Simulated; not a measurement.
# Sensitivity of the G0W0 gap of Sr2TaGaO6 (I4/m)

A base run on Sr2TaGaO6 (I4/m), then changed inputs.

Program: an electronic-structure code. Level of theory: G0W0 on r2SCAN, plane waves, PAW; PAW set soft_1. Results are calculated unless marked as measured.

## (1) The starting structure

The structure is tetragonal, space group I4/m (No. 87). Conventional cell: a = 5.575 Å, b = 5.575 Å, c = 7.895 Å, α = 90.00°, β = 90.00°, γ = 90.00°. Sr has 12 O at 2.70 to 2.89 Å nearest. Nearest to Ta lie 6 O at 1.97 to 1.98 Å. Nearest to Ga lie 6 O at 1.97 to 1.98 Å. Nearest to O lie 1 Ga at 1.97 Å and 1 Ta at 1.97 Å and 4 Sr at 2.79 Å. Nearest to O lie 1 Ga at 1.98 Å and 1 Ta at 1.98 Å and 4 Sr at 2.70 to 2.89 Å. Farther neighbours and most contacts between anions are not listed.

The cell and positions come from the Crystallography Open Database and are kept as given unless a step says otherwise. Spin-orbit coupling is left out unless a step names it.

## (2) The base run: 4×4×4 mesh, 262 empty bands, screening to 96 eV, PAW set soft_1 files

Now the one-shot GW correction: screening in the RPA, then the self-energy of the levels asked for. This step takes PAW set soft_1 files.

input.yaml

```yaml
crystal:
  lattice:
    - [-2.787695, 2.787695, 3.94745]
    - [2.787695, -2.787695, 3.94745]
    - [2.787695, 2.787695, -3.94745]
  atoms:
    - { symbol: Sr, position: [0.75, 0.25, 0.5] }
    - { symbol: Sr, position: [0.25, 0.75, 0.5] }
    - { symbol: Ta, position: [0.5, 0.5, 0.0] }
    - { symbol: Ga, position: [0.0, 0.0, 0.0] }
    - { symbol: O, position: [0.2499, 0.2499, 0.0] }
    - { symbol: O, position: [0.7501, 0.7501, 0.0] }
    - { symbol: O, position: [0.2327, 0.2671, 0.4998] }
    - { symbol: O, position: [0.2671, 0.7673, 0.0344] }
    - { symbol: O, position: [0.7673, 0.7329, 0.5002] }
    - { symbol: O, position: [0.7329, 0.2327, 0.9656] }
kpoints:
  mp_grid: { grid: [4, 4, 4] }
hamiltonian:
  xc: r2scan
  pseudopotentials: { kind: paw, paw: { folder: soft_1 } }
scf:
  occupations: { method: fixed }
gw:
  n_empty_bands: 262
  ecut_chi: 96
  qp_bands: [v3, c3]
  qp_kpoints: band_edges
  screening: { model: contour_deformation }
```

Command:

```console
$ dft run input.yaml --threads 2 --pin off --max-ram 92160MiB --backend cuda --events-out ev --progress --plain --runs-dir out --devices 1 --max-vram 13GiB
```

Numbers of over 12 decimals in the logs are rounded to 6 here.

The program printed:

```text
GPUs: using 1 of 1 available (devices: 1).
Engine: dft, x86_64-unknown-linux-gnu
Pseudopotentials: kind: paw
Pseudopotential: Sr, paw, valence charge 10, recommended cutoff 500 eV (meta_gga), soft_1/Sr.paw
Pseudopotential: Ta, paw, valence charge 13, recommended cutoff 500 eV (meta_gga), soft_1/Ta.paw
Pseudopotential: Ga, paw, valence charge 13, recommended cutoff 500 eV (meta_gga), soft_1/Ga.paw
Pseudopotential: O, paw, valence charge 6, recommended cutoff 500 eV (meta_gga), soft_1/O.paw
Functional definition: r2SCAN
  parameter k0 = 0.174
  parameter k1 = 0.065
  parameter a1 = 4.9479
  exchange = r2scan_x(k0 = k0, k1 = k1, a1 = a1)
  correlation = r2scan_c
device memory: the entry about to start is reckoned to put 2.5 GiB on a device that reports 43.7 GiB free (of which the cap on the GPU budget leaves the run 13.0 GiB)
GPU FFT provider: cuFFT
GPU libraries: cuBLAS 13.8.2, cuFFT 12.4.0, cuSOLVER 12.3.4
Crystal: 10 atoms, lattice volume = 122.706 Å³
Basis set: ecut = 500 eV, 3119 PW (Γ), exchange–correlation on 180×180×180 points (64 copies of the dense FFT grid, shifted against one another)
Bands: 51, of which v1, the nominal top of the filled ones, is band 41 counted from 1 (40 counted from 0)
Symmetry: 8 space group operations
Space group: I4/m (ITA 87), of the structure as read, at distance tolerance 5.0e-5 Å
k-points: 14 of 64
Non-local potential: Sr, projectors of the file, l = 0: 3, l = 1: 2, l = 2: 2
Non-local potential: Ta, projectors of the file, l = 0: 3, l = 1: 2, l = 2: 2, l = 3: 1
Non-local potential: Ga, projectors of the file, l = 0: 2, l = 1: 2, l = 2: 3, l = 3: 1
Non-local potential: O, projectors of the file, l = 0: 2, l = 1: 2, l = 2: 1
PAW form: soft (Blöchl's): semilocal exchange-correlation on the pseudo side does not see the compensation charge
PAW frozen core: Sr, regenerated for the run's functional (the file was generated under x = pbe(κ = 0.804, μ = 0.219515), c = pbe(β = 0.066725))
PAW frozen core: Ta, regenerated for the run's functional (the file was generated under x = pbe(κ = 0.804, μ = 0.219515), c = pbe(β = 0.066725))
PAW frozen core: Ga, regenerated for the run's functional (the file was generated under x = pbe(κ = 0.804, μ = 0.219515), c = pbe(β = 0.066725))
PAW frozen core: O, regenerated for the run's functional (the file was generated under x = pbe(κ = 0.804, μ = 0.219515), c = pbe(β = 0.066725))
PAW one-centre angular grid: Sr, 302 points (default); XC on 160 Gauss nodes
PAW one-centre angular grid: Ta, 590 points (default); XC on 160 Gauss nodes
PAW one-centre angular grid: Ga, 590 points (default); XC on 160 Gauss nodes
PAW one-centre angular grid: O, 302 points (default); XC on 160 Gauss nodes
[...]
NSCF: frozen V_eff on 1 k-points
SCF converged after 9 iterations
Free energy (F): -24272.170616 eV
Harris-Foulkes:  -24272.170616 eV  (|F-HF|=6.30e-9)
Internal energy: -24272.170616 eV  (E = F + TS)
E sigma→0 (E₀):  -24272.170616 eV
Fermi energy:    9.653866 eV
--- Per-component energies (eV) ---
  E_band       = -299.514451
  E_kinetic    = 1994.203248
  E_local      = -5132.373009  (includes V_loc(G=0)·N_el)
  E_nonlocal   = 683.925208
  E_hartree    = 2132.146303
  E_xc         = -1122.668240
  E_vxc        = -1276.009748  (∫ρ·V_xc dr)
  E_paw        = -16765.291095  (= ΣΔE_a)
  E_vpaw       = -906.401558  (= ΣTr[D̂ρ^β])
  E_aug_tail   = 0.001812  (compensation charges beyond the density's cutoff)
  E_vtau       = 72.852756  (kinetic-family band-sum trace: ∫τ·v_τ [+ j·A + Jᵃ·Aᵃ] dr)
  E_ewald      = -6060.221522
  E_core_change = -1.893322  (= ΣΔE_core)
  E_smearing   = -0.000000  (= −TS)
  E_closure    = 0.000000  (closes the sum)
  Σ components = -24272.170616   (vs F -24272.170616, Δ=0.00e0)
--- Band table (eV; the first three rows and the last of 14) ---
  k-point 0: bands = [... 37 lower, 9.0755, 9.5762, 9.6539, 9.6539, 14.2228, 14.2228, 14.2507, 15.6782, ... 6 higher]
  k-point 1: bands = [... 37 lower, 8.7698, 9.1022, 9.1144, 9.6252, 14.3020, 14.7875, 14.8027, 16.4690, ... 6 higher]
  k-point 2: bands = [... 37 lower, 8.2142, 8.6903, 8.6937, 9.5917, 14.3948, 15.0896, 15.3724, 15.8450, ... 6 higher]
  k-point 13: bands = [... 37 lower, 8.1344, 8.7274, 8.7274, 9.5658, 14.4073, 15.3806, 15.3806, 15.5896, ... 6 higher]
--- G₀W₀: contour deformation, 6 samples at zero and on the imaginary axis and 1 off it, 64 q-points, 262 empty bands' worth ---
  eigenvalues of the whole cell's RPA ε∞ on this k-mesh (on a slab, of 1 + 4πα/V) = 3.9087, 3.9087, 3.9228; static W/v taken at q = 0 is 0.255530
  bands read: the sum over 303 bands ends inside a degenerate multiplet in 2 slots, whose members it reads at an even weight; the widest, k=9: bands 303 to 304 (counted from 1) at 1/2 each
  gw.qp_kpoints: band_edges: 14 of 14 stored k-points solved, in 1 pass; an edge of the gap read off the rows below is read off those points alone
    ik  band        ε_KS         Σx   Σc(E_QP)       V_xc       Z   E_QP_lin       E_QP  E_QP is
     0    39      9.5762   -26.0455     4.5673   -21.2210  0.7738     9.3182     9.3189  root
     0    40      9.6539   -26.2062     4.5826   -21.3844  0.7738     9.4140     9.4146  root
     0    41      9.6539   -26.2062     4.5826   -21.3844  0.7738     9.4140     9.4146  root
     0    42     14.2228   -13.2300    -4.2781   -18.6440  0.8182    15.3699    15.3586  root
     0    43     14.2228   -13.2300    -4.2781   -18.6440  0.8182    15.3699    15.3586  root
     0    44     14.2507   -13.2719    -4.2914   -18.7023  0.8177    15.4010    15.3895  root
     1    39      9.1022   -25.7918     4.5747   -20.9034  0.7731     8.7874     8.7886  root
     1    40      9.1144   -25.8297     4.5757   -20.9406  0.7731     8.7999     8.8010  root
[...]
13    41      9.5658   -26.0656     4.5680   -21.2391  0.7737     9.3066     9.3073  root
    13    42     14.4073   -13.4338    -4.5405   -19.1319  0.8149    15.5778    15.5650  root
    13    43     15.3806   -15.4790    -4.4608   -21.3446  0.7953    16.8078    16.7853  root
    13    44     15.3806   -15.4790    -4.4608   -21.3446  0.7953    16.8078    16.7853  root
```

Elapsed: 27 s, on 1 × NVIDIA H100 80GB HBM3 (shared by 6 runs) with 2 threads of AMD EPYC 7R13 (Zen 3), shared host; peak memory 1.7 GiB; 41 s of CPU time.

The column dr2 measures how far the density is from self-consistency, as an energy; F and HF (Harris–Foulkes) agree once it is small.

This step gave:

- bands summed: 303
- RPA ε∞ on this mesh (eigenvalues): 3.909, 3.909, 3.923
- plane waves in the screening matrix: 259
- q-points in the mesh: 64
- G0W0 gap on the mesh: 5.944 eV
- k of the valence top: 0, 0, 0
- k of the conduction bottom: 0, 0, 0
- starting gap on the mesh: 4.569 eV
- Z at the valence top: 0.7738
- Z at the conduction bottom: 0.8182
- least direct G0W0 gap on the computed points: 5.944 eV

The gap on the mesh goes from 4.57 eV to 5.94 eV, a correction of +1.38 eV. Between the two edge states, bare exchange in place of the xc potential would open the gap by 10.24 eV, and correlation takes back 8.86 eV.

## (3) Variant: guard bands

Changes to input.yaml since step 2:

```diff
@@ -24,4 +24,4 @@
 gw:
-  n_empty_bands: 262
-  ecut_chi: 96
+  n_empty_bands: 199
+  ecut_chi: 80
   qp_bands: [v3, c3]
@@ -29 +29,2 @@
   screening: { model: contour_deformation }
+  n_guard_bands: 2
```

The program printed:

```text
GPUs: using 1 of 1 available (devices: 1).
[...]
GPU FFT provider: cuFFT
GPU libraries: cuBLAS 13.8.2, cuFFT 12.4.0, cuSOLVER 12.3.4
Crystal: 10 atoms, lattice volume = 122.706 Å³
Basis set: ecut = 500 eV, 3119 PW (Γ), exchange–correlation on 180×180×180 points (64 copies of the dense FFT grid, shifted against one another)
Bands: 51, of which v1, the nominal top of the filled ones, is band 41 counted from 1 (40 counted from 0)
[... 1 set-up line as in the run before ...]
[...]
k-points: 14 of 64
[...]
GPU buffer pool allocated for 91125 grid points (all kernels)
[...]
SCF iter   1: F=—  HF=-24271.971265 eV  |F-HF|=—  |Δ(HF+E_count)|=         —  Δρ=7.09e-2  dr2=3.99e0  dr2_τ=5.44e-1  ethr=3.10e-3  ⟨swp⟩=5.6  Hψ=2735  notcnv=0  defer=98
[...]
SCF iter   9: F=-24272.170616 eV  HF=-24272.170616 eV  |F-HF|=6.30e-9  |Δ(HF+E_count)|=   2.08e-7  Δρ=6.26e-6  dr2=3.13e-8  dr2_τ=5.28e-9  ethr=1.22e-10  ⟨swp⟩=15.7  Hψ=3806  notcnv=0
SCF 1 converged in 9 iterations: F = -24272.170616 eV  dr2 = 3.13e-8
[...]
NSCF: frozen V_eff on 14 k-points
[...]
G₀W₀ screening: q 1/14
[... further progress lines ...]
[...]
SCF converged after 9 iterations
Free energy (F): -24272.170616 eV
[...]
Internal energy: -24272.170616 eV  (E = F + TS)
E sigma→0 (E₀):  -24272.170616 eV
Fermi energy:    9.653866 eV
[...]
--- Band table (eV; the first three rows and the last of 14) ---
  k-point 0: bands = [... 37 lower, 9.0755, 9.5762, 9.6539, 9.6539, 14.2228, 14.2228, 14.2507, 15.6782, ... 6 higher]
  k-point 1: bands = [... 37 lower, 8.7698, 9.1022, 9.1144, 9.6252, 14.3020, 14.7875, 14.8027, 16.4690, ... 6 higher]
  k-point 2: bands = [... 37 lower, 8.2142, 8.6903, 8.6937, 9.5917, 14.3948, 15.0896, 15.3724, 15.8450, ... 6 higher]
  k-point 13: bands = [... 37 lower, 8.1344, 8.7274, 8.7274, 9.5658, 14.4073, 15.3806, 15.3806, 15.5896, ... 6 higher]
[...]
0    39      9.5762   -26.0455     4.6525   -21.2210  0.7757     9.4039     9.4042  root
     0    40      9.6539   -26.2062     4.6687   -21.3844  0.7756     9.5005     9.5009  root
     0    41      9.6539   -26.2062     4.6687   -21.3844  0.7756     9.5005     9.5009  root
     0    42     14.2228   -13.2300    -4.1861   -18.6440  0.8195    15.4639    15.4506  root
     0    43     14.2228   -13.2300    -4.1861   -18.6440  0.8195    15.4639    15.4506  root
     0    44     14.2507   -13.2719    -4.1983   -18.7023  0.8191    15.4961    15.4827  root
     1    39      9.1022   -25.7918     4.6585   -20.9034  0.7747     8.8718     8.8724  root
     1    40      9.1144   -25.8297     4.6593   -20.9406  0.7748     8.8841     8.8847  root
[...]
13    41      9.5658   -26.0656     4.6529   -21.2391  0.7756     9.3919     9.3922  root
    13    42     14.4073   -13.4338    -4.4453   -19.1319  0.8162    15.6752    15.6601  root
    13    43     15.3806   -15.4790    -4.3534   -21.3446  0.7972    16.9191    16.8927  root
    13    44     15.3806   -15.4790    -4.3534   -21.3446  0.7972    16.9191    16.8927  root
```

Run time: 21 s. Hardware: 1 × NVIDIA H100 80GB HBM3 (shared by 6 runs) with 2 threads; peak memory 1.6 GiB.

The G0W0 gap on the mesh is 5.950 eV.

Against the base:

```
              setting  base  variant
          empty bands   262      199
screening cutoff (eV)    96       80
        n guard bands     -        2
```

```csv
quantity,variant,base
starting gap on the mesh,4.569,4.569
G0W0 gap on the mesh,5.950,5.944
least direct G0W0 gap on the computed points,5.950,5.944
Z at the valence top,0.776,0.774
Z at the conduction bottom,0.820,0.818
```

## (4) Summary of results

| Item | Value |
| --- | --- |
| base | 5.94 eV, 27 s |
| guard bands | 5.95 eV, 21 s |

**Reading.** Guard bands: the gap moves by +0.01 eV. The variant differs from the base in empty bands, screening cutoff and n guard bands together, so the change can't be laid to one of them. All runs here use a coarse mesh and modest cutoffs; they test settings and are not final values. The many-body steps are scalar-relativistic: spin-orbit coupling is not in them.

[Paths, hosts, dates, memory and timing lines, banners, echoed tables and standing remarks are left out of the program output.]

[Logs are printed without paths, hosts, clocks, repeated set-up lines and the standing remarks that a program may print on its own settings, such as how far it seeks lower states.]

[Runs of the session that timed out or met a known fault of the program may be left out.]

[Cells called generated may have been cut or substituted from an entry of the Crystallography Open Database or the Materials Project.]

[Hosts, paths, dates, database ids (printed as entryN), source tags and the programs' standing remarks are cut or masked in the printed files.]
